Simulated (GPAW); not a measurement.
# Be2C: what the settings do to the optical spectrum, part 2 of 2

How far do the settings move the optical read-outs of Be2C? The cell comes from an older database entry, whose edges can differ from later determinations, mostly by under a per cent.

GPAW 26.7.0; DFT, PBE, plane-wave PAW (GPAW data sets), scalar-relativistic, RPA, optical limit.

So far, electronic dielectric constant ε∞, mean over x, y and z (by symmetry where fewer were run): step 4 (dielectric function, RPA) 6.66.

The database entry behind the starting cell differs from later determinations by our own check (0.1 to 0.3 % short, probably kX units), so it need not match the best structure at ambient conditions.

### Step 7. Tetrahedron sum

Tetrahedron integration interpolates energies linearly between mesh points.

File df.py:

```python
from gpaw.response.df import DielectricFunction

df = DielectricFunction('full.gpw', frequencies={'type': 'nonlinear', 'domega0': 0.03, 'omega2': 8},
                        ecut=50,
                        eta=0.15,
                        nbands=17,
                        integrationmode='tetrahedron integration',
                        txt='df.txt')
for direction in ['x']:
    df.get_dielectric_function(xc='RPA', direction=direction, filename=f'df_{direction}.csv')
```

Launch:

```bash
$ OMP_NUM_THREADS=1 python df.py
```

Output:

```text
Using integrator: TetrahedronIntegrator
NonLinearFrequencyDescriptor(from 0.000 to 50.231 eV, 466 points)
Nonperiodic BCs:  [False False False]
Using integrator: TetrahedronIntegrator
NonLinearFrequencyDescriptor(from 0.000 to 50.231 eV, 466 points)
Nonperiodic BCs:  [False False False]

Calculating chi0 body with:
    Ground state adapter containing:
    Number of spins: 1
    Number of kpoints: 4096
    Number of irreducible kpoints: 145
    Number of completely occupied states: 4
    Number of partially occupied states: 4

    Linear response parametrization:
[...]
Calculating chi0 optical extensions with:
    Ground state adapter containing:
    Number of spins: 1
    Number of kpoints: 4096
    Number of irreducible kpoints: 145
    Number of completely occupied states: 4
    Number of partially occupied states: 4

    Linear response parametrization:
    Number of frequency points: 466
    Planewave cutoff: 50.0
    Number of bands: 17
    Number of planewaves: 15
    Broadening (eta): 0.15
Integrating chi0 head and wings.

Symmetries of q_c:
    Direct symmetries (Uq -> q): 48
    Indirect symmetries (TUq -> q): 0
In total 48 allowed symmetries.

145 groups of equivalent kpoints. 96.4599609375% reduction.
```

Elapsed: 6.6 s, on 1 thread of Intel Xeon Platinum 8375C at 2.90GHz (Ice Lake), shared host; peak memory 0.19 GiB.

This step gave:

```
electronic dielectric constant ε∞, mean over x, y and z (by symmetry where fewer were run) : 6.612
main peak of Im epsilon, first axis                                                        : 7.490 eV
```

The tetrahedron sum gives smoother curves; where it departs from the point sum, at least one of the two isn't converged on this mesh.

The runs together. Table of Im ε by photon energy; read off at these points:

```
photon energy (eV)  base run  tetrahedron sum
              0.00         0                0
              0.50    0.0151           0.0145
              1.00    0.0313           0.0300
              1.50    0.0498           0.0476
              2.00    0.0726           0.0690
              2.50     0.103           0.0972
              3.00     0.149            0.138
              3.50     0.237            0.209
              4.00     0.609            0.403
              4.50      1.88             1.43
              5.00      2.89             2.50
              5.50      3.16             3.19
              6.00      5.10             4.66
              6.50      8.23             8.18
              7.00      16.3             14.9
              7.38      21.4             21.7
              7.50      20.6             22.4
              8.00      17.3             15.6
              8.50      9.42             11.2
              9.00      9.24             9.19
              9.50      7.60             7.54
             10.00      5.78             6.16
             10.50      4.83             5.29
             11.00      4.69             4.63
             11.50      3.61             3.93
             12.00      3.53             3.23
             12.50      2.54             2.66
             13.00      1.84             2.26
             13.50      2.07             1.90
             14.00      1.89             1.62
             14.50      1.19             1.42
             15.00      1.07             1.27
             15.50      1.30             1.12
             16.00     0.932            0.925
             16.50     0.726            0.809
             17.00     0.635            0.709
             17.50     0.754            0.655
             18.00     0.541            0.561
             18.50     0.450            0.525
             19.00     0.473            0.432
             19.50     0.369            0.380
```

ε∞ goes from 6.66 to 6.61 and the main peak goes from 7.37 to 7.49 eV, at about the same cost with the bands' step included (this step alone took 6.6 s, against 4.1 s).

### Step 8. Scissors of 1.5 eV

A scissors shift moves all empty bands up rigidly, as a cheap stand-in for the quasiparticle correction.

Changes to df.py since step 7:

```diff
@@ -6,3 +6,3 @@
                         nbands=17,
-                        integrationmode='tetrahedron integration',
+                        eshift=1.5,
                         txt='df.txt')
```

Launch:

```bash
$ OMP_NUM_THREADS=1 python df.py
```

Output:

```text
Using integrator: PointIntegrator
NonLinearFrequencyDescriptor(from 0.000 to 50.231 eV, 466 points)
Nonperiodic BCs:  [False False False]
Using integrator: PointIntegrator
NonLinearFrequencyDescriptor(from 0.000 to 50.231 eV, 466 points)
Nonperiodic BCs:  [False False False]

Calculating chi0 body with:
    Ground state adapter containing:
    Number of spins: 1
    Number of kpoints: 4096
    Number of irreducible kpoints: 145
    Number of completely occupied states: 4
    Number of partially occupied states: 4

    Linear response parametrization:
    q_c: [0.0, 0.0, 0.0]
[...]
Calculating chi0 optical extensions with:
    Ground state adapter containing:
    Number of spins: 1
    Number of kpoints: 4096
    Number of irreducible kpoints: 145
    Number of completely occupied states: 4
    Number of partially occupied states: 4

    Linear response parametrization:
    Number of frequency points: 466
    Planewave cutoff: 50.0
    Number of bands: 17
    Number of planewaves: 15
    Broadening (eta): 0.15
Integrating chi0 head and wings.

Symmetries of q_c:
    Direct symmetries (Uq -> q): 48
    Indirect symmetries (TUq -> q): 0
In total 48 allowed symmetries.

145 groups of equivalent kpoints. 96.4599609375% reduction.

Integral kind: spectral function wings
```

Elapsed: 4.2 s, on 1 thread; peak memory 0.17 GiB.

This step gave:

- electronic dielectric constant ε∞, mean over x, y and z (by symmetry where fewer were run): 5.777
- main peak of Im epsilon, first axis: 8.876 eV

The runs together. The Im ε by photon energy; read off at these points:

```
photon energy (eV)  base run  scissors of 1.5 eV
               0.0         0                   0
               1.0    0.0313              0.0172
               2.0    0.0726              0.0376
               3.0     0.149              0.0663
               4.0     0.609               0.116
               5.0      2.89               0.247
               6.0      5.10                1.90
               7.0      16.3                3.17
               7.4      21.3                4.27
               8.0      17.3                8.28
               9.0      9.24                20.6
              10.0      5.78                9.45
              11.0      4.69                7.64
              12.0      3.53                4.86
              13.0      1.84                3.64
              14.0      1.89                2.55
              15.0      1.07                2.08
              16.0     0.932                1.22
              17.0     0.635                1.32
              18.0     0.541               0.734
              19.0     0.473               0.760
```

ε∞ goes from 6.66 to 5.78 and the main peak goes from 7.37 to 8.88 eV, at about the same cost with the bands' step included (this step alone took 4.2 s, against 4.1 s).

### Step 9. The ladder

Times include the step that made the bands; memory is that of the last step alone.

Times are for 1 thread of Intel Xeon Platinum 8375C at 2.90GHz (Ice Lake), shared host. The series side by side:

```
no.                        run  electronic dielectric constant ε∞, mean over x, y and z (by symmetry where fewer were run)  main peak of Im epsilon, first axis (eV)  time  memory (GiB)
  1   dielectric function, RPA                                                                                       6.663                                     7.374  22 s          0.17
  2                ALDA kernel                                                                                       6.770                                     7.368  23 s          0.22
  3  local-field cutoff, 20 eV                                                                                       7.108                                     7.338  23 s          0.17
  4            tetrahedron sum                                                                                       6.612                                     7.490  25 s          0.19
  5         scissors of 1.5 eV                                                                                       5.777                                     8.876  23 s          0.17
```

### Step 10. Outcome

```yaml
electronic_dielectric_constant_eps_infinity_mean_over_x_y_and_z_by_symmetry_where_fewer_were_run_rpa: 6.66
main_peak_of_im_epsilon_first_axis: 7.37 eV
```

**Reading.** ε∞ moves most in “scissors of 1.5 eV” (-13 %), “local-field cutoff, 20 eV” (+7 %) and “ALDA kernel” (+2 %). It changes by under 1 % in “tetrahedron sum”. On the mesh the gap is 1.13 eV and the least direct gap 4.09 eV, so on this mesh the band edges lie at different points. Across the runs of step 9 the electronic dielectric constant ε∞, mean over x, y and z (by symmetry where fewer were run) runs from 5.78 (scissors of 1.5 eV) to 7.11 (local-field cutoff, 20 eV). In the base spectrum excitons and phonon-assisted transitions are missing; PBE gaps are as a rule too small, which pulls the onset down and ε∞ up. The sum runs over mesh points, so small or evenly spaced maxima can still be ripples of the mesh.

[Machine, clock and banner lines and Python warnings are left out of the logs.]

[Logs are printed without paths, hosts, clocks, repeated set-up lines and the standing remarks that a program may print on its own settings, such as how far it seeks lower states.]

[Hosts, paths, dates, database ids (printed as entryN), source tags and the programs' standing remarks are cut or masked in the printed files.]
